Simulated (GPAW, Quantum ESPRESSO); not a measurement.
Consider Ca3GeO (Pm-3m).

```xyz
5
Lattice="4.7280 0.0000 0.0000 0.0000 4.7280 0.0000 0.0000 0.0000 4.7280" Properties=species:S:1:pos:R:3 pbc="T T T"
Ge    0.0000    0.0000    0.0000
Ca    2.3640    0.0000    2.3640
Ca    0.0000    2.3640    2.3640
Ca    2.3640    2.3640    0.0000
O     2.3640    2.3640    2.3640
```

Absorber: atom 5, with 6 Ca at 2.36 Å (octahedral, site symmetry m-3m). Method: Quantum ESPRESSO XSpectra, LDA, excited-electron core hole (neutral cell), 10-atom cell with 6.7 Å between holes, 6×6×6 k points, dipole transitions, Lorentzian half width 0.3 eV up to 4 eV, rising linearly to 2.5 eV at 25 eV.

**Question.** Predict the near-edge structure at the O K edge.

Main maxima up to 24 eV above the zero (height): 0.7 eV (1.79), 3.9 eV (2.73), 6.8 eV (1.11), 13.9 eV (0.86) and 21.0 eV (0.86). A K edge sees empty p states on the absorber. The total-energy difference is 535.15 eV. One term is added: -8.83 eV, since the hole is spin-paired here and a spin-polarised one costs that much less in the free atom (computed apart). The photon energy is then 526.32 eV. The functional leaves an error in such absolute values: in the free atom LDA prices this hole 4.1 eV below PBE (computed apart), and PBE is itself good to a few eV.

The O K spectrum (energy from the energy zero of the input (xe0, at the border of filled and empty states); intensity scaled to a mean of 1 over the first 20 eV; the points at xe0, where the cut of filled states can leave a spike, are interpolated):

| E (eV) | intensity |
| --- | --- |
| -2.0 | 0.07 |
| -1.5 | 0.09 |
| -1.0 | 0.14 |
| -0.5 | 0.26 |
| 0.0 | 0.78 |
| 0.5 | 1.64 |
| 1.0 | 1.72 |
| 1.5 | 1.42 |
| 2.0 | 1.34 |
| 2.5 | 0.98 |
| 3.0 | 1.19 |
| 3.5 | 1.93 |
| 4.0 | 2.67 |
| 4.5 | 2.12 |
| 5.0 | 1.86 |
| 5.5 | 1.14 |
| 6.0 | 0.87 |
| 6.5 | 1.02 |
| 7.0 | 1.09 |
| 7.5 | 0.85 |
| 8.0 | 0.62 |
| 8.5 | 0.52 |
| 9.0 | 0.50 |
| 9.5 | 0.52 |
| 10.0 | 0.56 |
| 10.5 | 0.60 |
| 11.0 | 0.64 |
| 11.5 | 0.68 |
| 12.0 | 0.72 |
| 12.5 | 0.76 |
| 13.0 | 0.81 |
| 13.5 | 0.85 |
| 14.0 | 0.86 |
| 14.5 | 0.85 |
| 15.0 | 0.83 |
| 15.5 | 0.80 |
| 16.0 | 0.78 |
| 16.5 | 0.76 |
| 17.0 | 0.75 |
| 17.5 | 0.75 |
| 18.0 | 0.76 |
| 18.5 | 0.76 |
| 19.0 | 0.78 |
| 19.5 | 0.81 |
| 20.0 | 0.84 |
| 20.5 | 0.86 |
| 21.0 | 0.86 |
| 21.5 | 0.86 |
| 22.0 | 0.85 |
| 22.5 | 0.84 |
| 23.0 | 0.83 |
| 23.5 | 0.82 |
| 24.0 | 0.80 |
| 24.5 | 0.78 |
| 25.0 | 0.76 |
| 25.5 | 0.74 |
| 26.0 | 0.73 |
| 26.5 | 0.72 |
| 27.0 | 0.71 |
| 27.5 | 0.70 |
| 28.0 | 0.69 |
| 28.5 | 0.68 |
| 29.0 | 0.67 |
| 29.5 | 0.67 |
| 30.0 | 0.66 |
| 30.5 | 0.65 |
| 31.0 | 0.63 |
| 31.5 | 0.62 |
| 32.0 | 0.60 |

The unit cell's mesh shows no gap over 0.35 eV. That is right for a metallic compound; for a small-gap or correlated insulator it would be the fault of the functional or of the assumed magnetic order, and the hole would be screened too well. The structure is a published determination, not relaxed.

Wall times of the underlying runs (LDA, Ca3GeO, cutoff 50 Ry), on shared hosts:

| program | run | atoms | k-mesh | core hole | hardware | wall time |
| --- | --- | --- | --- | --- | --- | --- |
| Quantum ESPRESSO's pw.x | SCF | 5 | 6×6×6 | – | 4 MPI ranks of Arm Neoverse V2 | 18 s |
| Quantum ESPRESSO's pw.x | SCF | 10 | 5×5×5 | XCH | 4 MPI ranks of Arm Neoverse V2 | 50 s |
| Quantum ESPRESSO's xspectra.x | a stored spectrum broadened anew | 10 | 6×6×6 | XCH | 1 thread of Arm Neoverse V2 | 2.7 s |

Each time is that of one step. Some steps read the files of earlier runs, which need not all be listed here.

[Banner, clock and machine lines of the logs are left out without a mark of their own.]

[Logs are printed without paths, hosts, clocks, repeated set-up lines and the standing remarks that a program may print on its own settings, such as how far it seeks lower states.]

[Hosts, paths, dates, database ids (printed as entryN), source tags and the programs' standing remarks are cut or masked in the printed files.]

[Lists of maxima count a maximum above −3 eV only where it reaches 4 % of the highest in the window and stands out from its surroundings by 2 % of it (1.5 % where it reaches 55 %); shoulders and weaker maxima are passed over, and of the rest the first, up to two pre-edge ones and the few strongest are named.]

[This study's Quantum ESPRESSO runs used version 7.5.]
